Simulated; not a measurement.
# Angle-resolved view of monolayer Nb2CS2, part 2 of 4

Wanted: the bands by layer, the work function or ionisation potential, and valence spectra of monolayer Nb2CS2.

DFT, LDA, plane-wave PAW, default files, scalar-relativistic.

So far, work function, upper face (eV): step 3 (relaxing the atoms) 6.13.

**4. Bands by layer**

The main run: bands along the zone's path, the projected DOS and the planar potential.

The input, input.yaml:

```yaml
crystal:
  lattice:
    - [3.274, 0.0, 0.0]
    - [-1.637, 2.835367172, 0.0]
    - [0.0, 0.0, 20.2627666666]
  atoms:
    - { symbol: S, position: [0.3333333333, 0.6666666667, 0.6360542564] }
    - { symbol: Nb, position: [0.0, 0.0, 0.556823575] }
    - { symbol: C, position: [0.6666666667, 0.3333333333, 0.5] }
    - { symbol: Nb, position: [0.3333333333, 0.6666666667, 0.443176425] }
    - { symbol: S, position: [0.0, 0.0, 0.3639457436] }
kpoints:
  mp_grid: { grid: [12, 12, 1] }
scf:
  occupations: { method: fermi_dirac, width: 0.02 }
  n_extra_bands: 8
hamiltonian:
  xc: lda
  pseudopotentials: { kind: paw }
output:
  forces: true
  write_potential: true
  volumetric_format: []
  efg: { contact_densities: true }
  dos:
    projected: true
    de: 0.05
    e_range: [-30, 12]
    method: { smearing: { sigma: 0.12, scheme: gaussian } }
  eigenstates:
    kpoints:
      - [0.33333333, 0.33333333, 0.0]
      - [0.31666667, 0.31666667, 0.0]
      - [0.3, 0.3, 0.0]
      - [0.28333333, 0.28333333, 0.0]
      - [0.26666667, 0.26666667, 0.0]
      - [0.25, 0.25, 0.0]
      # [... 40 more points ...]
      - [0.36666667, 0.26666667, 0.0]
      - [0.35, 0.3, 0.0]
    e_range: [-8.0, 6.0]
    unfold:
      supercell_matrix: [[1, 0, 0], [0, 1, 0], [0, 0, 1]]
      layers:
        axis: 3
        edges: [0.172731, 0.447845, 0.474446, 0.525554, 0.552155, 0.827269]
```

On the command line:

```console
> dft run input.yaml --threads 2 --pin off --max-ram 4096MiB --backend cpu --events-out ev --progress --plain --runs-dir out
```

Numbers of over 12 decimals in the logs are rounded to 6 here.

Log:

```text
[...]
Crystal: 5 atoms, lattice volume = 188.099 Å³
Basis set: ecut = 420 eV, 3763 PW (Γ)
Bands: 29, of which v1, the nominal top of the filled ones, is band 21 counted from 1 (20 counted from 0)
Symmetry: 12 space group operations
[...]
k-points: 19 of 144
[...]
SCF iter   1: F=—  HF=-10871.987664 eV  |F-HF|=—  |Δ(HF+E_count)|=         —  Δρ=4.35e-3  dr2=3.18e-2  ethr=1.77e-3  ⟨swp⟩=9.3  Hψ=3397  notcnv=0
[...]
SCF iter   8: F=-10871.984824 eV  HF=-10871.984824 eV  |F-HF|=6.51e-9  |Δ(HF+E_count)|=   1.25e-8  Δρ=1.72e-6  dr2=4.83e-9  ethr=2.38e-10  ⟨swp⟩=18.5  Hψ=4661  notcnv=0
SCF 1 converged in 8 iterations: F = -10871.984824 eV  dr2 = 4.83e-9
[...]
SCF converged after 8 iterations
Free energy (F): -10871.984824 eV
[...]
Internal energy: -10871.979092 eV  (E = F + TS)
E sigma→0 (E₀):  -10871.981958 eV
Entropy (-TS):   -0.005732 eV (-1.146 meV/atom)
Fermi energy:    1.729495 eV
[...]
--- Forces (eV/Å), atoms counted from 1 ---
  atom   1  S      0.00000000    -0.00000000     0.03070875
  atom   2  Nb     0.00000000     0.00000000     0.36055528
  atom   3  C     -0.00000000     0.00000000     0.00000000
  atom   4  Nb    -0.00000000    -0.00000000    -0.36055528
  atom   5  S     -0.00000000     0.00000000    -0.03070875
  max |Σ_I F_I| component: 3.70e-17 eV/Å
[...]
atom   1  S  V_zz =    -4.261009   η = 0.0000   by run symmetry: allowed
            electrostatic potential = -1627.793877 V   contact ρ = 19607.202379 e/Å³
  atom   2  Nb V_zz =    -3.552795   η = 0.0000   by run symmetry: allowed
            electrostatic potential = -6126.760992 V   contact ρ = 538573.242190 e/Å³
  atom   3  C  V_zz =    +0.274175   η = 0.0000   by run symmetry: allowed
            electrostatic potential = -408.531213 V   contact ρ = 853.077356 e/Å³
  atom   4  Nb V_zz =    -3.552795   η = 0.0000   by run symmetry: allowed
            electrostatic potential = -6126.760992 V   contact ρ = 538573.242190 e/Å³
  atom   5  S  V_zz =    -4.261009   η = 0.0000   by run symmetry: allowed
            electrostatic potential = -1627.793877 V   contact ρ = 19607.202379 e/Å³
--- Band table (eV; the first three rows and the last of 19) ---
  k-point 0: bands = [... 17 lower, -0.1183, 0.7678, 0.7678, 1.6850, 1.6850, 1.7003, 3.2550, 3.2550, ... 4 higher]
  k-point 1: bands = [... 17 lower, 0.0403, 0.3909, 0.4487, 1.2632, 1.9158, 2.1523, 3.2687, 3.4164, ... 4 higher]
  k-point 2: bands = [... 17 lower, -0.4364, 0.1770, 0.2086, 0.7398, 2.1058, 2.5353, 3.3991, 3.9522, ... 4 higher]
  k-point 18: bands = [... 17 lower, -1.6253, -1.4619, -1.4619, 2.4625, 2.4625, 2.4783, 4.3605, 4.3605, ... 4 higher]
```

Run time: 10 s. Hardware: 2 threads of Arm Neoverse V1, shared host; peak memory 0.52 GiB.

Numbers from this step:

```yaml
free_energy: -10871.9848 eV
energy_at_zero_smearing: -10871.9820 eV
smearing_term_ts: 0.005732 eV
fermi_energy: 1.729 eV
share_of_occupied_states_in_no_projected_shell: 0.0081 of the occupied states in the window
dos_at_the_fermi_level: 2.299 states/eV/cell
work_function_upper_face: 5.837 eV
work_function_lower_face: 5.837 eV
```

A(k,E), total over k along the path and E. Zero: Fermi level.

Values in eV⁻¹, 12 rows by 16 columns, each cell a mean:
```
0.95 1.38 1.23 0.88 0.60 0.18 0.28 0.22 0.30 0.87 0.51 0.75 0.92 0.70 1.09 1.02
1.49 1.59 2.08 1.63 1.28 1.69 1.61 1.63 1.65 1.46 1.73 1.47 1.58 2.03 1.77 1.51
1.34 1.87 1.91 2.53 2.61 2.02 1.63 1.81 2.19 2.05 1.85 2.24 2.38 2.17 1.54 1.29
1.63 0.44 0.27 0.48 1.10 1.37 1.49 1.40 1.38 1.53 1.66 1.17 0.77 0.74 1.39 1.85
1.06 1.61 1.53 1.25 1.16 1.76 2.51 2.17 1.18 0.65 0.22 0.15 0.14 0.16 0.56 0.87
0.13 0.18 0.38 0.79 1.37 1.88 2.07 2.14 1.75 1.11 0.75 0.83 0.89 0.91 0.53 0.14
0.23 0.50 1.30 1.91 2.36 2.41 2.46 2.27 2.53 2.60 2.68 2.53 2.43 1.76 0.63 0.23
3.31 2.86 2.27 1.81 1.88 1.71 0.99 1.42 1.71 1.41 1.19 0.77 0.68 1.28 2.38 3.25
1.57 2.30 2.22 2.04 1.25 0.49 0.56 0.48 0.88 1.99 2.38 2.81 2.93 3.13 3.08 1.68
2.91 2.14 2.21 2.22 1.60 1.52 1.55 1.55 1.45 1.57 1.53 1.37 1.33 1.17 1.30 2.80
0.30 0.52 0.30 0.24 0.69 0.88 0.80 0.85 0.88 0.61 0.75 0.86 0.67 0.82 0.90 0.36
0.07 0.07 0.06 0.06 0.07 0.11 0.19 0.15 0.08 0.06 0.07 0.15 0.37 0.23 0.09 0.07
```
Columns: k along the path (Å⁻¹) from 0 to 3.03; rows upwards: E (eV) from -7.7 to 4.72.

A(k,E), top over k along the path and E. Zero: Fermi level.

Values in eV⁻¹, 12 rows by 16 columns, each cell a mean:
```
0.31 0.41 0.36 0.25 0.17 0.06 0.09 0.07 0.09 0.24 0.16 0.25 0.30 0.23 0.33 0.33
0.50 0.51 0.64 0.51 0.41 0.57 0.59 0.58 0.53 0.48 0.56 0.46 0.47 0.61 0.57 0.50
0.43 0.57 0.60 0.81 0.84 0.63 0.47 0.54 0.70 0.66 0.58 0.66 0.69 0.63 0.47 0.42
0.46 0.13 0.09 0.15 0.35 0.44 0.48 0.45 0.45 0.48 0.50 0.35 0.23 0.22 0.40 0.52
0.30 0.48 0.47 0.40 0.38 0.61 0.91 0.77 0.40 0.21 0.07 0.05 0.05 0.05 0.17 0.25
0.04 0.06 0.12 0.26 0.49 0.65 0.60 0.69 0.62 0.41 0.29 0.32 0.34 0.32 0.17 0.04
0.09 0.20 0.54 0.80 0.94 0.91 0.97 0.87 0.98 1.02 1.04 1.00 0.98 0.72 0.25 0.09
1.30 1.17 0.94 0.72 0.70 0.66 0.41 0.57 0.64 0.53 0.44 0.28 0.25 0.50 0.96 1.27
0.50 0.68 0.64 0.64 0.37 0.13 0.17 0.13 0.25 0.64 0.75 0.81 0.82 0.89 0.94 0.54
0.89 0.67 0.64 0.55 0.36 0.31 0.29 0.30 0.30 0.36 0.43 0.48 0.49 0.43 0.44 0.86
0.08 0.13 0.07 0.06 0.18 0.23 0.21 0.22 0.23 0.15 0.17 0.22 0.19 0.23 0.24 0.09
0.02 0.02 0.02 0.02 0.02 0.03 0.05 0.04 0.02 0.02 0.02 0.04 0.10 0.06 0.03 0.02
```
Columns: k along the path (Å⁻¹) from 0 to 3.03; rows upwards: E (eV) from -7.7 to 4.72.

A(k,E), middle over k along the path and E. Zero: Fermi level.

Values in eV⁻¹, 12 rows by 16 columns, each cell a mean:
```
0.12 0.24 0.23 0.18 0.12 0.02 0.04 0.03 0.06 0.18 0.08 0.08 0.09 0.08 0.16 0.13
0.15 0.16 0.28 0.25 0.20 0.21 0.13 0.16 0.24 0.18 0.21 0.18 0.22 0.26 0.19 0.15
0.15 0.25 0.24 0.33 0.35 0.32 0.31 0.32 0.31 0.30 0.28 0.33 0.33 0.34 0.22 0.15
0.31 0.07 0.04 0.07 0.18 0.21 0.18 0.18 0.23 0.25 0.25 0.17 0.13 0.11 0.24 0.36
0.21 0.31 0.28 0.20 0.17 0.28 0.44 0.37 0.16 0.08 0.03 0.02 0.02 0.03 0.11 0.17
0.02 0.03 0.06 0.12 0.17 0.28 0.41 0.37 0.24 0.14 0.09 0.12 0.14 0.16 0.10 0.02
0.03 0.06 0.12 0.14 0.21 0.25 0.16 0.19 0.25 0.26 0.29 0.26 0.22 0.14 0.06 0.03
0.33 0.22 0.15 0.18 0.27 0.19 0.09 0.14 0.24 0.19 0.14 0.10 0.09 0.13 0.20 0.32
0.27 0.52 0.54 0.46 0.30 0.14 0.13 0.13 0.22 0.42 0.52 0.68 0.73 0.77 0.67 0.28
0.75 0.50 0.55 0.60 0.51 0.55 0.60 0.58 0.50 0.47 0.37 0.25 0.22 0.19 0.27 0.72
0.10 0.18 0.10 0.07 0.14 0.16 0.14 0.15 0.17 0.15 0.22 0.25 0.18 0.23 0.28 0.12
0.02 0.02 0.02 0.01 0.01 0.02 0.03 0.03 0.02 0.01 0.02 0.04 0.10 0.06 0.02 0.02
```
Columns: k along the path (Å⁻¹) from 0 to 3.03; rows upwards: E (eV) from -7.7 to 4.72.

Peaks of A(k,E) at the labelled points: for each region the eleven nearest the zero at most, each over 6 % of that point's highest, and the highest may be left out; weight and spread sum the levels within three half widths or 0.3 eV, so near peaks share levels. Peaks of the spectral function, the first 40 of 76 rows:

```tsv
point	weight on	E (eV)	A (1/eV)	weight near the peak	rms spread of levels (eV)
K	total	-5.26	4.875	4	0.201
K	total	-4.88	4.533	4	0.201
K	total	-3.3	6.991	5	0.156
K	total	0.74	6.411	3	0.007
K	total	2.64	4.553	3	0.196
K	total	3.04	2.688	3	0.196
K	total	4.56	2.301	1	0
K	top	-5.24	1.05	1.239	0.184
K	top	-4.88	1.831	1.239	0.184
K	top	-3.26	2.803	1.855	0.134
K	top	0.74	1.79	0.836	0.008
K	top	2.64	1.479	0.995	0.198
K	top	3.04	0.919	0.995	0.198
K	top	4.56	0.758	0.332	0
K	middle	-5.26	2.041	1.013	0.096
K	middle	-3.6	0.696	0.586	0.146
K	middle	-3.36	0.831	0.586	0.146
K	middle	0.74	1.269	0.596	0.007
K	middle	2.64	0.478	0.297	0.189
K	middle	3.04	0.249	0.297	0.189
K	middle	4.56	0.261	0.112	0
Γ	total	-6.52	2.173	1	0
Γ	total	-4.88	4.317	2	0
Γ	total	-3.5	2.279	1	0
Γ	total	-2.12	4.895	3	0.128
Γ	total	-0.96	4.58	2	0
Γ	total	-0.04	6.568	3	0.007
Γ	total	1.52	4.492	2	0
Γ	total	2.14	2.548	1	0
Γ	total	2.94	4.395	2	0
Γ	top	-6.52	0.583	0.269	0
Γ	top	-4.88	0.758	0.344	0
Γ	top	-3.5	1.001	0.449	0
Γ	top	-2.12	1.997	1.216	0.127
Γ	top	-0.96	1.194	0.503	0
Γ	top	-0.04	2.458	1.13	0.007
Γ	top	1.52	1.421	0.634	0
Γ	top	2.14	0.658	0.242	0
Γ	top	2.94	1.631	0.749	0
Γ	middle	-6.52	0.355	0.16	0
```

The DOS has structure finer than the step of the table below, so its rows give means over 1 eV, whole bins alone (the curve runs from -15.6 to 4.53 eV). Peaks (eV: height): total -4.6: 7.13, -2.1: 5.09, 2.1: 5.42, 2.8: 7.16; Nb 4d -4.6: 2.91, 1.6: 3.56, 2.1: 3.99, 2.8: 5.05; S 3p -5.2: 1.87, -4.6: 2.06, -2.7: 2.66, -2.1: 3.19; C 2p -5.7: 0.938, -4.5: 1.96, 2.1: 0.493; S 3s -12.3: 3.69.

* holds the states left over by the projection beside any projected weight of its own. The DOS by E, zero at the Fermi level; means over each step; 7 of 8 lines; values in states/eV/cell:

```tsv
E (eV)	total	Nb 4d	S 3p	C 2p	S 3s	C 2s	Nb 5s
-15	0	0	0	0	0	0	0
-14	0.161	9.4e-4	0.00158	1.9e-4	0.0875	0.00537	0.0644
-13	1.90	0.163	0.0388	0.00959	1.34	0.0198	0.308
-12	1.94	0.323	0.0264	0.00320	1.49	0.0156	0.0575
-11	1.99	0.462	0.00909	0.00322	0.187	1.07	0.177
-10	0.0117	0.00221	4.1e-5	5.1e-6	0.00204	0.00664	2.9e-4
-9	0	0	0	0	0	0	0
-8	0	0	0	0	0	0	0
-7	0.156	0.0612	0.0332	0.0377	0.00288	3.4e-4	0.0187
-6	1.65	0.633	0.287	0.485	0.0623	0.00492	0.154
-5	4.00	1.49	1.30	0.949	0.0501	0.00930	0.138
-4	4.43	1.72	1.47	1.01	0.0701	0.0163	0.0296
-3	3.70	1.17	2.10	0.227	0.0803	0.0292	0.0282
-2	3.74	1.02	2.29	0.207	0.0861	0.0339	0.0292
-1	1.79	0.715	0.832	0.178	0.00895	0.00522	0.00839
0	1.45	0.796	0.501	0.119	0.00366	0.00310	0.00424
1	1.52	1.10	0.290	0.0845	0.00463	0.00496	0.00858
2	4.29	3.20	0.504	0.367	0.0389	0.00935	0.0528
3	4.39	3.04	0.882	0.254	0.0464	0.00180	0.0472
4	1.28	0.778	0.199	0.165	0.0284	0.0140	0.0223
```

This run's widths, added to any smearing of the DOS itself: Gaussian 0.15 eV, Lorentzian 0.05 eV plus 0.05 an eV of depth. Intensity against binding energy, zero at the Fermi level; values in % of the maximum within 13 eV:

```tsv
binding energy (eV)	100 eV	150 eV	1486.7 eV	5414.7 eV
-1	0.867	0.921	0.976	0.461
0	13.8	16.6	19.3	7.20
1	34.2	37.9	39.2	14.9
2	90.7	90.7	78.9	33.2
3	74.6	77.4	72.5	30.0
4	67.3	72.1	76.8	30.6
5	57.1	60.5	63.7	27.1
6	22.6	24.8	30.2	15.1
7	4.03	4.35	5.27	2.85
8	1.97	2.02	2.58	1.75
9	2.41	2.37	3.15	2.45
10	6.61	6.32	7.87	6.08
11	40.6	38.3	43.5	31.4
12	33.7	33.5	63.3	63.4
13	31.1	30.2	59.3	63.3
14	6.79	6.49	12.5	13.6
15	2.04	1.98	3.62	3.74
```

Maxima picked by a test of local sharpness, so broad peaks and shoulders can be missing; peaks within 0.45 eV of a curve's cut are left out. Valence peaks, by row:

```tsv
photon energy (eV)	binding energy (eV)	height (% of the maximum within 13 eV)	main shell	its share (%)
100	12.4	50.45	S 3s	87.34
100	10.95	41.41	C 2s	73.6
100	4.5	84.81	S 3p	55.99
100	2.15	100	S 3p	83.81
100	1.1	39.82	S 3p	77.49
100	0.55	31.4	S 3p	70.44
100	0.05	17.32	S 3p	69.05
150	12.4	50.22	S 3s	80.29
150	10.95	39.06	C 2s	61.21
150	4.5	91.86	S 3p	44.9
150	2.2	100	S 3p	72.54
150	1.1	42.46	S 3p	63.11
150	0.55	37.46	S 3p	51.29
150	0.05	20.89	S 3p	49.73
1487	12.4	98	S 3s	83.73
1487	10.95	44.02	Nb 4d	33.91
1487	4.5	100	Nb 4d	72.73
1487	2.3	88.32	Nb 4d	50.11
1487	1.05	41.66	Nb 4d	64.28
1487	0.55	42.97	Nb 4d	73.65
1487	0.05	24.33	Nb 4d	75.2
5415	12.4	100	S 3s	91.61
5415	11	31.61	S 3s	48.4
5415	4.5	39.36	Nb 4d	64.68
5415	2.25	36.93	Nb 4d	40.79
5415	1.05	15.81	Nb 4d	59.28
5415	0.55	16.09	Nb 4d	68.86
5415	0.05	9.033	Nb 4d	70.89
```

From the Fermi level. The planar mean, electrostatic potential by z:

z (Å), planar mean, electrostatic potential (eV) and a bar from the least value:
```
      0.0        5.8 ##############################
      0.5        5.8 ##############################
      1.0        5.8 ##############################
      1.5        5.8 ##############################
      2.0        5.8 ##############################
      2.5        5.8 ##############################
      3.0        5.8 ##############################
      3.5        5.8 ##############################
      4.0        5.8 ##############################
      4.5        5.8 ##############################
      5.0        5.8 ##############################
      5.5        5.7 ##############################
      6.0        5.2 #############################
      6.5        2.7 ##########################
      7.0       -4.8 #################
      7.5       -7.3 ##############
      8.0       -5.8 ################
      8.5      -12.0 ########
      9.0      -18.6 
      9.5      -12.5 ########
     10.0      -10.0 ###########
     10.5      -10.0 ###########
     11.0      -16.3 ###
     11.5      -16.9 ##
     12.0       -7.4 ##############
     12.5       -6.9 ##############
     13.0       -6.8 ###############
     13.5       -1.1 #####################
     14.0        4.4 ############################
     14.5        5.5 ##############################
     15.0        5.8 ##############################
     15.5        5.8 ##############################
     16.0        5.8 ##############################
     16.5        5.8 ##############################
     17.0        5.8 ##############################
     17.5        5.8 ##############################
     18.0        5.8 ##############################
     18.5        5.8 ##############################
     19.0        5.8 ##############################
     19.5        5.8 ##############################
     20.0        5.8 ##############################
```

Shapes are the site's partial DOS without matrix elements, which overweights lines from ligand s bands. The intensity by emission energy less the core level's binding energy, zero at the Fermi level; read off at these points; 7 of 10 lines; values in % of the unpolarised maximum:

```tsv
emission energy less the core level's binding energy (eV)	S K-beta	S K-beta, E along x	S K-beta, E along y	S K-beta, E along z	S L2,3	Nb L-beta2	C K
-15.0	0.490	0.482	0.482	0.506	3.94	4.28	0.147
-14.0	0.807	0.793	0.793	0.831	14.9	7.40	0.265
-13.0	1.67	1.63	1.63	1.74	68.0	14.0	0.716
-12.0	1.65	1.47	1.47	2.02	68.9	18.9	0.525
-11.0	1.34	1.28	1.28	1.46	17.6	19.5	0.561
-10.0	1.39	1.39	1.39	1.37	4.75	14.3	0.521
-9.0	1.87	1.91	1.91	1.78	1.95	11.8	0.776
-8.0	3.05	3.18	3.18	2.80	1.19	15.2	1.50
-7.0	7.09	7.59	7.59	6.08	1.14	27.4	6.15
-6.0	20.4	21.6	21.6	18.0	3.75	53.5	36.2
-5.0	51.3	59.5	59.5	35.0	3.47	86.7	69.2
-4.0	66.7	65.8	65.8	68.6	4.26	99.3	76.9
-3.0	88.2	78.5	78.5	107	5.20	88.1	22.7
-2.5	99.2	90.5	90.5	117	6.11	82.0	19.1
-2.4	99.9	90.7	90.7	118	6.33	80.4	19.3
-2.3	99.6	89.8	89.8	119	6.48	78.8	19.7
-2.0	91.3	80.2	80.2	113	5.73	73.1	19.4
-1.0	43.1	41.9	41.9	45.2	0.885	54.2	14.8
0.0	16.0	14.3	14.3	16.9	0.324	32.9	5.62
1.0	4.44	4.09	4.09	4.83	0.160	14.9	0.568
```

Sums over each group's atoms; left-over states aren't shared out by site. Site centres, by row:

```tsv
group	element	shell	occupied states	centre of occupied part (eV)	centre up to the window's top (eV)
layer 1	S	3s	1.736	-11.57	-11.07
layer 1	S	3p	4.293	-3.155	-2.07
layer 2	Nb	5s	0.5076	-9.409	-7.977
layer 2	Nb	4d	4.027	-4.457	-0.9488
layer 3	C	2s	1.221	-10.34	-9.864
layer 3	C	2p	3.159	-4.246	-2.645
inner group	Nb	5s	0.5076	-9.409	-7.977
inner group	Nb	4d	4.027	-4.457	-0.9488
other layers	S	3s	1.736	-11.57	-11.07
other layers	S	3p	4.293	-3.155	-2.07
```

Table of broadened DOS, unweighted empty DOS by E, zero at the Fermi level; read off at these points:

E (eV), broadened DOS, unweighted empty DOS (states/eV/cell) and a bar:
```
    -0.93       0.00 
    -0.72       0.00 
    -0.42       0.06 
    -0.23       0.32 ##
    -0.03       0.91 #####
     0.28       1.48 ########
     0.47       1.45 ########
     0.68       1.52 ########
     0.97       1.58 ########
     1.18       1.54 ########
     1.38       2.10 ###########
     1.68       3.54 ###################
     1.88       4.15 ######################
     2.08       4.54 ########################
     2.38       4.63 #########################
     2.58       4.97 ###########################
     2.77       5.55 ##############################
     2.88       5.58 ##############################
     3.08       4.63 #########################
     3.27       3.05 ################
     3.48       2.09 ###########
     3.77       1.63 #########
     3.98       1.20 ######
```

Recipe: projected DOS times atomic cross section and asymmetry factor (unpolarised light, 45° from the beam), occupied states only, Fermi edge at 300 K, a Lorentzian width of 0.05 eV growing by 0.05 eV per eV of binding energy, and a resolution of 0.15 eV. Each atom is damped by exp[−depth/(λ cos θ)], θ = 30° from the normal, λ from the universal curve. Curves are cut 10 eV under the photon energy, above any shell that the free atom's threshold puts out of reach, or at the lower edge of the window: 15.6 eV at 100 eV, 15.6 eV at 150 eV, 15.6 eV at 1486.7 eV and 15.6 eV at 5414.7 eV. A star in tables and legends marks shells that hold the states left over by the projection (0.8 % of the filled ones), a stand-in for orbitals that the files don't project on. Matrix elements of the solid and inelastic losses aren't modelled, nor non-dipole terms, which matter above 3 keV.

How the area divides among the shells (%):

```tsv
shell	100 eV	150 eV	1486.7 eV	5414.7 eV
S 3s	17.8	15.7	27.3	50.8
S 3p	52.9	44.3	20.2	12.7
Nb 5s	0.5	0.5	1.6	5.6
Nb 4d	10.2	28.1	47.1	27.4
C 2s	8.2	6.2	3.0	2.8
C 2p	10.2	5.1	0.3	0.1
```

Cross sections used, in Mb an electron:

```tsv
shell	100 eV	150 eV	1486.7 eV	5414.7 eV
S 3s	0.12	0.067	9.8e-4	4.3e-5
S 3p	0.13	0.071	2.5e-4	3.5e-6
Nb 5s	0.014	0.0080	2.0e-4	1.6e-5
Nb 4d	0.023	0.044	6.5e-4	8.3e-6
C 2s	0.18	0.084	3.1e-4	6.8e-6
C 2p	0.079	0.024	9.8e-6	5.9e-8
```

(Part 2 of 4 ends here.)

[Logs are printed without paths, hosts, clocks, repeated set-up lines and the standing remarks that a program may print on its own settings, such as how far it seeks lower states.]

[Hosts, paths, dates, database ids (printed as entryN), source tags and the programs' standing remarks are cut or masked in the printed files.]

[Maps of the electrostatic potential energy from the program leave out the sawtooth potential of an applied field or a dipole correction, so their vacuum need not be flat; work functions include it.]
